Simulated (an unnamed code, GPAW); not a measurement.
**Optical response of RbS3I (model structure)**

Wanted: where RbS3I (model structure) starts to absorb, how strongly, and its refractive index. The cell was made here by substitution or stacking, whether or not such a phase is known. It was built so: All K replaced by Rb and O replaced by S in the R3m structure of KIO3. The cell is first relaxed with the unnamed code.

Calculated with GPAW 26.7.0; DFT, RPBE, plane-wave PAW (GPAW data sets), scalar-relativistic, RPA, optical limit.

**1. Set-up**

Symmetry: R3m, No. 160, trigonal system. Conventional cell: a = 7.755 Å, b = 7.755 Å, c = 9.694 Å, α = 90.00°, β = 90.00°, γ = 120.00°. Nearest to I lie 3 S at 2.19 Å and 7 Rb at 4.73 to 4.79 Å. Rb has 12 S at 3.69 to 4.25 Å and 7 I at 4.73 to 4.79 Å nearest. Nearest to S lie 1 I at 2.19 Å and 4 Rb at 3.69 to 4.25 Å. All K replaced by Rb and O replaced by S in the R3m structure of KIO3. Farther neighbours and most contacts between anions are not listed.

**2. Relaxation**

Spectra hang on bond lengths, so the cell is first brought to its minimum.

This step: DFT, RPBE, plane-wave PAW, default files, scalar-relativistic, relaxation (unnamed code).

input.yaml reads:

```yaml
crystal:
  lattice:
    - [3.877722, 2.23880384, 3.23131267]
    - [-3.877722, 2.23880384, 3.23131267]
    - [0.0, -4.47760768, 3.23131267]
  atoms:
    - { symbol: I, position: [0.5, 0.5, 0.5] }
    - { symbol: Rb, position: [0.0093, 0.0093, 0.0093] }
    - { symbol: S, position: [0.1072, 0.5442, 0.5442] }
    - { symbol: S, position: [0.5442, 0.5442, 0.1072] }
    - { symbol: S, position: [0.5442, 0.1072, 0.5442] }
kpoints:
  mp_grid: { grid: [4, 4, 4] }
scf:
  occupations: { method: fermi_dirac, width: 0.05 }
hamiltonian:
  xc: rpbe
output:
  forces: true
  stress: true
relax:
  f_tol: 0.02
  max_steps: 50
  cell: {}
```

On the command line:

```sh
$ dft run input.yaml --threads 1 --pin off --max-ram 4096MiB --backend cpu --events-out ev --progress --plain --runs-dir out
```

Numbers of over 12 decimals in the logs are rounded to 6 here.

What it wrote:

```text
Engine: dft, aarch64-unknown-linux-gnu
Pseudopotentials: kind: paw
Pseudopotential: I, paw, valence charge 17, recommended cutoff 420 eV (normal), I.paw
Pseudopotential: Rb, paw, valence charge 9, recommended cutoff 420 eV (normal), Rb.paw
Pseudopotential: S, paw, valence charge 6, recommended cutoff 420 eV (normal), S.paw
Functional definition: RPBE
  parameter kappa = 0.804
  parameter beta = 0.066725
  exchange = rpbe_x(kappa = kappa, mu = beta*pi^2/3)
  correlation = pbe_c(beta = beta)
Crystal: 5 atoms, lattice volume = 168.315 Å³
Basis set: ecut = 420 eV, 3281 PW (Γ), exchange–correlation on 80×80×80 points (8 copies of the dense FFT grid, shifted against one another)
Bands: 27, of which v1, the nominal top of the filled ones, is band 22 counted from 1 (21 counted from 0)
Symmetry: 6 space group operations
Space group: R3m (ITA 160), of the structure as read, at distance tolerance 5.5e-5 Å
k-points: 13 of 64 (time reversal used)
Non-local potential: I, projectors of the file, l = 0: 2, l = 1: 2, l = 2: 2, l = 3: 2
Non-local potential: Rb, projectors of the file, l = 0: 3, l = 1: 2, l = 2: 2
Non-local potential: S, projectors of the file, l = 0: 2, l = 1: 2, l = 2: 2
PAW form: soft (Blöchl's): semilocal exchange-correlation on the pseudo side does not see the compensation charge
PAW frozen core: I, regenerated for the run's functional, and the local potential with it (the file was generated under x = pbe(κ = 0.804, μ = 0.219515), c = pbe(β = 0.066725))
PAW frozen core: Rb, regenerated for the run's functional, and the local potential with it (the file was generated under x = pbe(κ = 0.804, μ = 0.219515), c = pbe(β = 0.066725))
PAW frozen core: S, regenerated for the run's functional, and the local potential with it (the file was generated under x = pbe(κ = 0.804, μ = 0.219515), c = pbe(β = 0.066725))
PAW one-centre angular grid: I, 590 points (default); XC on 64 Gauss nodes
PAW one-centre angular grid: Rb, 110 points (default); XC on 64 Gauss nodes
PAW one-centre angular grid: S, 110 points (default); XC on 64 Gauss nodes
Initial density: superposition of atomic densities (neutral atoms: chi_scale 0, normalization atom), corrected by the library's trained network
Initial wavefunctions: pseudopotential atomic-orbital guess
Functional: x = rpbe, c = pbe(β = 0.066725)
SCF iter   1: F=—  HF=-13511.898447 eV  |F-HF|=—  |Δ(HF+E_count)|=         —  Δρ=2.62e-3  dr2=1.60e-2  ethr=1.77e-3  ⟨swp⟩=9.2  Hψ=2258  notcnv=0
preconditioner: auto → Resta (q_TF=auto, 2.182 Å⁻¹)  ε∞=3.5  [insulator: Δε(μ)=1.632 eV  Ē_g=9.934 eV  σ=0.050 eV  W_gap=1.00  n_scr=26 (ndim 8)  ℏωp=15.7 eV  f_vac=0.072  D(μ)=0.00/eV (n_scr^D=0)  ε∞_Penn≈3.5]
SCF iter   2: F=—  HF=-13511.894006 eV  |F-HF|=—  |Δ(HF+E_count)|=   4.44e-3  Δρ=1.44e-3  dr2=5.36e-3  ethr=3.64e-5  ⟨swp⟩=2.1  Hψ=746  notcnv=0  defer=5
SCF iter   3: F=—  HF=-13511.894469 eV  |F-HF|=—  |Δ(HF+E_count)|=   4.63e-4  Δρ=3.76e-4  dr2=4.70e-4  ethr=1.22e-5  ⟨swp⟩=2.8  Hψ=638  notcnv=0  defer=5
SCF iter   4: F=—  HF=-13511.894550 eV  |F-HF|=—  |Δ(HF+E_count)|=   8.15e-5  Δρ=1.31e-4  dr2=4.34e-5  ethr=1.07e-6  ⟨swp⟩=2.8  Hψ=644  notcnv=0  defer=5
SCF iter   5: F=—  HF=-13511.894677 eV  |F-HF|=—  |Δ(HF+E_count)|=   1.27e-4  Δρ=2.90e-5  dr2=2.04e-6  ethr=9.86e-8  ⟨swp⟩=2.0  Hψ=518  notcnv=0  defer=5
SCF iter   6: F=—  HF=-13511.894680 eV  |F-HF|=—  |Δ(HF+E_count)|=   2.63e-6  Δρ=9.70e-6  dr2=2.71e-7  ethr=4.64e-9  ⟨swp⟩=2.0  Hψ=540  notcnv=0  defer=5
SCF iter   7: F=-13511.894680 eV  HF=-13511.894680 eV  |F-HF|=3.33e-8  |Δ(HF+E_count)|=   2.67e-7  Δρ=3.29e-6  dr2=2.71e-8  ethr=2.27e-10  ⟨swp⟩=5.2  Hψ=1382  notcnv=0
SCF 1 converged in 7 iterations: F = -13511.894680 eV  dr2 = 2.71e-8
  greatest PAW one-centre occupation: 0.999 electrons in one spin orbital (limit 2), on the I atom at site 0 (counted from 0), in its partial waves of l = 2
relax step   1: F+E_penalty+E_count = -13511.89467984 eV  Δ(F+E_penalty+E_count) = +0.000e0 eV  max|allowed force component| = 2.686e0 eV/Å  Δτ_max = 0.0000 Å  P = +6.971 GPa  Ω = 168.315 Å³  (7 SCF iters, dr2 threshold 1.00e-7 eV, accepted)
Crystal: 5 atoms, lattice volume = 179.404 Å³
Basis set: ecut = 420 eV, 3497 PW (Γ), exchange–correlation on 80×80×80 points (8 copies of the dense FFT grid, shifted against one another)
Initial density: handed on by an earlier stage of this run
Initial wavefunctions: those handed on with the density
iter 1 solved again at ethr=1.59e-3 eV; its pass at ethr=3.10e-3 eV (dr2=6.98e-1 eV) is discarded
SCF iter   1: F=—  HF=-13512.835464 eV  |F-HF|=—  |Δ(HF+E_count)|=         —  Δρ=1.76e-2  dr2=7.03e-1  ethr=1.59e-3  ⟨swp⟩=1.0  Hψ=2375  notcnv=0
preconditioner: auto → Resta (q_TF=auto, 2.159 Å⁻¹)  ε∞=3.5  [insulator: Δε(μ)=0.683 eV  Ē_g=9.894 eV  σ=0.050 eV  W_gap=1.00  n_scr=26 (ndim 8)  ℏωp=15.7 eV  f_vac=0.095  D(μ)=0.00/eV (n_scr^D=0)  ε∞_Penn≈3.5]
SCF iter   2: F=—  HF=-13512.643853 eV  |F-HF|=—  |Δ(HF+E_count)|=   1.92e-1  Δρ=8.11e-3  dr2=1.23e-1  ethr=1.59e-3  ⟨swp⟩=3.9  Hψ=610  notcnv=0
SCF iter   3: F=—  HF=-13512.612353 eV  |F-HF|=—  |Δ(HF+E_count)|=   3.15e-2  Δρ=1.61e-3  dr2=6.22e-3  ethr=2.80e-4  ⟨swp⟩=3.1  Hψ=642  notcnv=0
SCF iter   4: F=—  HF=-13512.613457 eV  |F-HF|=—  |Δ(HF+E_count)|=   1.10e-3  Δρ=4.48e-4  dr2=5.61e-4  ethr=1.41e-5  ⟨swp⟩=2.2  Hψ=601  notcnv=0
SCF iter   5: F=—  HF=-13512.613800 eV  |F-HF|=—  |Δ(HF+E_count)|=   3.43e-4  Δρ=1.78e-4  dr2=9.08e-5  ethr=1.27e-6  ⟨swp⟩=2.0  Hψ=627  notcnv=0
SCF iter   6: F=—  HF=-13512.613743 eV  |F-HF|=—  |Δ(HF+E_count)|=   5.75e-5  Δρ=5.02e-5  dr2=7.89e-6  ethr=2.06e-7  ⟨swp⟩=2.0  Hψ=610  notcnv=0
SCF iter   7: F=—  HF=-13512.613749 eV  |F-HF|=—  |Δ(HF+E_count)|=   6.68e-6  Δρ=2.00e-5  dr2=8.76e-7  ethr=1.79e-8  ⟨swp⟩=2.0  Hψ=612  notcnv=0
SCF iter   8: F=-13512.613751 eV  HF=-13512.613751 eV  |F-HF|=1.45e-7  |Δ(HF+E_count)|=   1.44e-6  Δρ=4.60e-6  dr2=5.32e-8  ethr=1.14e-9  ⟨swp⟩=5.1  Hψ=1289  notcnv=0
SCF 2 converged in 8 iterations: F = -13512.613751 eV  dr2 = 5.32e-8
relax step   2: F+E_penalty+E_count = -13512.61375101 eV  Δ(F+E_penalty+E_count) = -7.191e-1 eV  max|allowed force component| = 1.510e-1 eV/Å  Δτ_max = 0.1962 Å  P = +0.379 GPa  Ω = 179.404 Å³  energy of the carried Pulay correction = -4.080e-4 eV  (8 SCF iters, dr2 threshold 5.00e-7 eV, accepted)
Crystal: 5 atoms, lattice volume = 184.795 Å³
Basis set: ecut = 420 eV, 3623 PW (Γ), exchange–correlation on 80×80×80 points (8 copies of the dense FFT grid, shifted against one another)
iter 1 solved again at ethr=4.50e-5 eV; its pass at ethr=3.10e-3 eV (dr2=1.98e-2 eV) is discarded
[...]
relax step   5: F+E_penalty+E_count = -13512.76734485 eV  Δ(F+E_penalty+E_count) = -3.285e-2 eV  max|allowed force component| = 9.931e-2 eV/Å  Δτ_max = 0.0457 Å  P = +0.159 GPa  Ω = 195.149 Å³  energy of the carried Pulay correction = -9.448e-4 eV  (7 SCF iters, dr2 threshold 5.00e-7 eV, accepted)
relax step   6: F+E_penalty+E_count = -13512.78413095 eV  Δ(F+E_penalty+E_count) = -1.679e-2 eV  max|allowed force component| = 1.071e-1 eV/Å  Δτ_max = 0.1266 Å  P = +0.105 GPa  Ω = 197.570 Å³  energy of the carried Pulay correction = -1.023e-3 eV  (7 SCF iters, dr2 threshold 5.00e-7 eV, accepted)
relax step   7: F+E_penalty+E_count = -13512.78658901 eV  Δ(F+E_penalty+E_count) = -2.458e-3 eV  max|allowed force component| = 3.194e-2 eV/Å  Δτ_max = 0.0528 Å  P = +0.024 GPa  Ω = 197.156 Å³  energy of the carried Pulay correction = -1.010e-3 eV  (6 SCF iters, dr2 threshold 5.00e-7 eV, accepted)
relax step   8: F+E_penalty+E_count = -13512.78691357 eV  Δ(F+E_penalty+E_count) = -3.246e-4 eV  max|allowed force component| = 1.104e-2 eV/Å  Δτ_max = 0.0036 Å  P = -0.020 GPa  Ω = 196.622 Å³  energy of the carried Pulay correction = -9.927e-4 eV  (6 SCF iters, dr2 threshold 6.38e-8 eV, accepted)
relax step   9: F+E_penalty+E_count = -13512.80685199 eV  Δ(F+E_penalty+E_count) = -1.994e-2 eV  max|allowed force component| = 1.231e-2 eV/Å  Δτ_max = 0.0000 Å  P = +0.146 GPa  Ω = 196.622 Å³  stress off target by 4.30e-1 GPa  SCF on the basis re-selected at this cell (its energy is not comparable with the rows above)  (8 SCF iters)
relax step  10: F+E_penalty+E_count = -13512.81881655 eV  Δ(F+E_penalty+E_count) = -1.196e-2 eV  max|allowed force component| = 8.845e-2 eV/Å  Δτ_max = 0.0576 Å  P = +0.187 GPa  Ω = 200.182 Å³  energy of the carried Pulay correction = -9.693e-5 eV  (7 SCF iters, dr2 threshold 4.63e-7 eV, accepted)
relax step  11: F+E_penalty+E_count = -13512.82695576 eV  Δ(F+E_penalty+E_count) = -8.139e-3 eV  max|allowed force component| = 8.859e-2 eV/Å  Δτ_max = 0.0304 Å  P = +0.015 GPa  Ω = 206.813 Å³  energy of the carried Pulay correction = -3.332e-4 eV  (6 SCF iters, dr2 threshold 4.89e-7 eV, accepted)
relax step  12: F+E_penalty+E_count = -13512.82800510 eV  Δ(F+E_penalty+E_count) = -1.049e-3 eV  max|allowed force component| = 3.499e-2 eV/Å  Δτ_max = 0.0274 Å  P = +0.029 GPa  Ω = 209.834 Å³  energy of the carried Pulay correction = -4.641e-4 eV  (6 SCF iters, dr2 threshold 4.90e-7 eV, accepted)
relax step  13: F+E_penalty+E_count = -13512.82810698 eV  Δ(F+E_penalty+E_count) = -1.019e-4 eV  max|allowed force component| = 1.124e-3 eV/Å  Δτ_max = 0.0034 Å  P = +0.002 GPa  Ω = 209.820 Å³  energy of the carried Pulay correction = -4.650e-4 eV  (5 SCF iters, dr2 threshold 7.65e-8 eV, accepted)
Basis set: ecut = 420 eV, 4101 PW (Γ), exchange–correlation on 90×90×90 points (8 copies of the dense FFT grid, shifted against one another)
iter 1 solved again at ethr=8.72e-7 eV; its pass at ethr=3.10e-3 eV (dr2=3.84e-4 eV) is discarded
SCF iter   1: F=—  HF=-13512.803712 eV  |F-HF|=—  |Δ(HF+E_count)|=         —  Δρ=5.14e-4  dr2=6.64e-5  ethr=8.72e-7  ⟨swp⟩=3.3  Hψ=3005  notcnv=0
preconditioner: auto → Resta (q_TF=auto, 2.103 Å⁻¹)  ε∞=3.2  [insulator: Δε(μ)=1.047 eV  Ē_g=9.761 eV  σ=0.050 eV  W_gap=1.00  n_scr=26 (ndim 8)  ℏωp=14.5 eV  f_vac=0.173  D(μ)=0.00/eV (n_scr^D=0)  ε∞_Penn≈3.2]
SCF iter   2: F=—  HF=-13512.821028 eV  |F-HF|=—  |Δ(HF+E_count)|=   1.73e-2  Δρ=2.57e-4  dr2=5.19e-6  ethr=1.51e-7  ⟨swp⟩=3.1  Hψ=733  notcnv=0
SCF iter   3: F=—  HF=-13512.826812 eV  |F-HF|=—  |Δ(HF+E_count)|=   5.78e-3  Δρ=1.22e-4  dr2=3.71e-6  ethr=1.18e-8  ⟨swp⟩=3.1  Hψ=706  notcnv=0
SCF iter   4: F=—  HF=-13512.828548 eV  |F-HF|=—  |Δ(HF+E_count)|=   1.74e-3  Δρ=3.38e-5  dr2=1.84e-6  ethr=8.44e-9  ⟨swp⟩=2.8  Hψ=654  notcnv=0
SCF iter   5: F=—  HF=-13512.828668 eV  |F-HF|=—  |Δ(HF+E_count)|=   1.20e-4  Δρ=6.03e-6  dr2=2.26e-7  ethr=4.18e-9  ⟨swp⟩=2.0  Hψ=518  notcnv=0
SCF iter   6: F=—  HF=-13512.828669 eV  |F-HF|=—  |Δ(HF+E_count)|=   8.70e-7  Δρ=1.80e-6  dr2=2.72e-8  ethr=5.13e-10  ⟨swp⟩=2.0  Hψ=510  notcnv=0
SCF iter   7: F=—  HF=-13512.828669 eV  |F-HF|=—  |Δ(HF+E_count)|=   1.17e-8  Δρ=4.28e-7  dr2=1.08e-9  ethr=6.18e-11  ⟨swp⟩=2.0  Hψ=519  notcnv=0
SCF iter   8: F=—  HF=-13512.828669 eV  |F-HF|=—  |Δ(HF+E_count)|=  4.98e-10  Δρ=1.19e-7  dr2=5.86e-11  ethr=2.46e-12  ⟨swp⟩=2.0  Hψ=558  notcnv=0
SCF iter   9: F=-13512.828669 eV  HF=-13512.828669 eV  |F-HF|=2.18e-11  |Δ(HF+E_count)|=  1.82e-11  Δρ=3.26e-8  dr2=6.88e-12  ethr=1.00e-12  ⟨swp⟩=5.0  Hψ=1358  notcnv=0
SCF 14 converged in 9 iterations: F = -13512.828669 eV  dr2 = 6.88e-12
relax step  14: F+E_penalty+E_count = -13512.82866930 eV  Δ(F+E_penalty+E_count) = -5.623e-4 eV  max|allowed force component| = 1.213e-3 eV/Å  Δτ_max = 0.0000 Å  P = +0.003 GPa  Ω = 209.820 Å³  stress off target by 9.05e-3 GPa  SCF on the basis re-selected at this cell (its energy is not comparable with the rows above)  (9 SCF iters)
basis re-selected at this cell: Δ(F+E_penalty+E_count) = -5.623e-4 eV, ΔP = +0.001 GPa vs the last step (what re-selecting the basis moved, of the pressure what is left beyond the Pulay correction that the steps carried, after the strain that the cell walked since its last selection, with what the two solves' SCF thresholds leave and, on support functions, any second-order correction that the steps lacked; it is no measure of the basis error at this ecutwfc). The dense FFT grid was sized anew with the basis: this SCF ran on 45×45×45 points, the steps before it on 40×40×40, so part of this shift can come from that change (see relax.cell in the input reference). [rest of the remark cut]
SCF converged after 9 iterations
Free energy (F): -13512.828669 eV
Harris-Foulkes:  -13512.828669 eV  (|F-HF|=2.18e-11)
Internal energy: -13512.828668 eV  (E = F + TS)
E sigma→0 (E₀):  -13512.828668 eV
Entropy (-TS):   -0.000002 eV (-0.000 meV/atom)
Fermi energy:    2.205859 eV
--- Per-component energies (eV) ---
  E_band       = -645.643769
  E_kinetic    = 696.203110
  E_local      = -4090.380679  (includes V_loc(G=0)·N_el)
  E_nonlocal   = 164.194917
  E_hartree    = 1785.493803
  E_xc         = -548.982287
  E_vxc        = -523.684278  (∫ρ·V_xc dr)
  E_paw        = -9258.134364  (= ΣΔE_a)
  E_vpaw       = -462.964507  (= ΣTr[D̂ρ^β])
  E_aug_tail   = -0.000016  (compensation charges beyond the density's cutoff)
  E_ewald      = -2260.986099
  E_core_change = -0.237053  (= ΣΔE_core)
  E_smearing   = -0.000002  (= −TS)
  E_closure    = -0.000000  (closes the sum)
  Σ components = -13512.828669   (vs F -13512.828669, Δ=0.00e0)
--- Forces (eV/Å), atoms counted from 1 ---
  atom   1  I     -0.00000000     0.00000000    -0.00028697
  atom   2  Rb    -0.00000000     0.00000000    -0.00047231
  atom   3  S      0.00105015     0.00060630     0.00025344
  atom   4  S     -0.00000000    -0.00121261     0.00025344
  atom   5  S     -0.00105015     0.00060630     0.00025344
  max |Σ_I F_I| component: 1.03e-6 eV/Å
--- Stress (GPa, compression-positive) ---
        0.000254       0.000000       0.000000
        0.000000       0.000254      -0.000000
        0.000000      -0.000000       0.009052
  P = ⅓ Tr σ = 0.0032 GPa (0.032 kbar)
--- Relaxed structure (12 steps of the walk, 12 accepted, 2 SCFs on fresh bases) ---
  F+E_penalty+E_count = -13512.82866930 eV   max|allowed force component| = 1.213e-3 eV/Å   (the final SCF, on the basis selected at the relaxed cell)
  cell:  # Å, volume = 209.8200 Å³
    - [3.780791, 2.182841, 4.237316]
    - [-3.780791, 2.182841, 4.237316]
    - [3.424041397707239e-17, -4.365682, 4.237316]
  atoms:
    - { symbol: I, position: [0.479385, 0.479385, 0.479385] }
    - { symbol: Rb, position: [-0.012468, -0.012468, -0.012468] }
    - { symbol: S, position: [0.080001, 0.578991, 0.578991] }
    - { symbol: S, position: [0.578991, 0.578991, 0.080001] }
    - { symbol: S, position: [0.578991, 0.080001, 0.578991] }
```

Elapsed: 73 s, on 1 thread of Arm Neoverse V2, shared host; peak memory 0.41 GiB.

Relaxation path:

```
step  energy less that of the first step (eV)  largest force component (eV/Å)  pressure (GPa)  volume (Å³)
   1                                   0.0000                          2.6860            6.97       168.32
   2                                  -0.7191                          0.1510            0.38       179.40
   3                                  -0.7859                          0.2058            0.18       184.80
   4                                  -0.8398                          0.0291            0.13       191.24
   5                                  -0.8727                          0.0993            0.16       195.15
   6                                  -0.8895                          0.1071            0.10       197.57
   7                                  -0.8919                          0.0319            0.02       197.16
   8                                  -0.8922                          0.0110           -0.02       196.62
  9*                                  -0.9122                          0.0123            0.15       196.62
  10                                  -0.9241                          0.0884            0.19       200.18
  11                                  -0.9323                          0.0886            0.02       206.81
  12                                  -0.9333                          0.0350            0.03       209.83
  13                                  -0.9334                          0.0011            0.00       209.82
 14*                                  -0.9340                          0.0012            0.00       209.82
```

Relaxation steps marked * repeat the geometry before them on a plane-wave basis chosen anew for their cell, so energy and pressure can jump there.

The run keeps the 6 symmetry operations that it works with, so distortions that break them were not tested.

```
     cell as run  before  after   change
           a (Å)   5.522  6.084  +10.2 %
           b (Å)   5.522  6.084  +10.2 %
           c (Å)   5.522  6.084  +10.2 %
           α (°)   89.22  76.84  -13.9 %
           β (°)   89.22  76.84  -13.9 %
           γ (°)   89.22  76.84  -13.9 %
volume (Å³/atom)   33.66  41.96  +24.7 %
```

The atoms that moved most (Å, as changes of fractional coordinates times the final cell):

```
atom      dx      dy      dz  length
  S4   0.000   0.271   0.180   0.325
  S5   0.234  -0.135   0.180   0.325
  S3  -0.234  -0.135   0.180   0.325
 Rb2   0.000   0.000  -0.277   0.277
  I1   0.000   0.000  -0.262   0.262
```

The relaxed structure:

```
I Rb S
1.0
     3.78079    2.18284    4.23732
    -3.78079    2.18284    4.23732
     0.00000   -4.36568    4.23732
I Rb S
1 1 3
Direct
  0.47938 0.47938 0.47938
  0.98753 0.98753 0.98753
  0.08000 0.57899 0.57899
  0.57899 0.57899 0.08000
  0.57899 0.08000 0.57899
```

The relaxation ends with a largest force component of 0.0012 eV/Å and a pressure of 0.00 GPa.

(Continued in part 2 of 3.)

[Machine, clock and banner lines and Python warnings are left out of the logs.]

[Logs are printed without paths, hosts, clocks, repeated set-up lines and the standing remarks that a program may print on its own settings, such as how far it seeks lower states.]

[Hosts, paths, dates, database ids (printed as entryN), source tags and the programs' standing remarks are cut or masked in the printed files.]
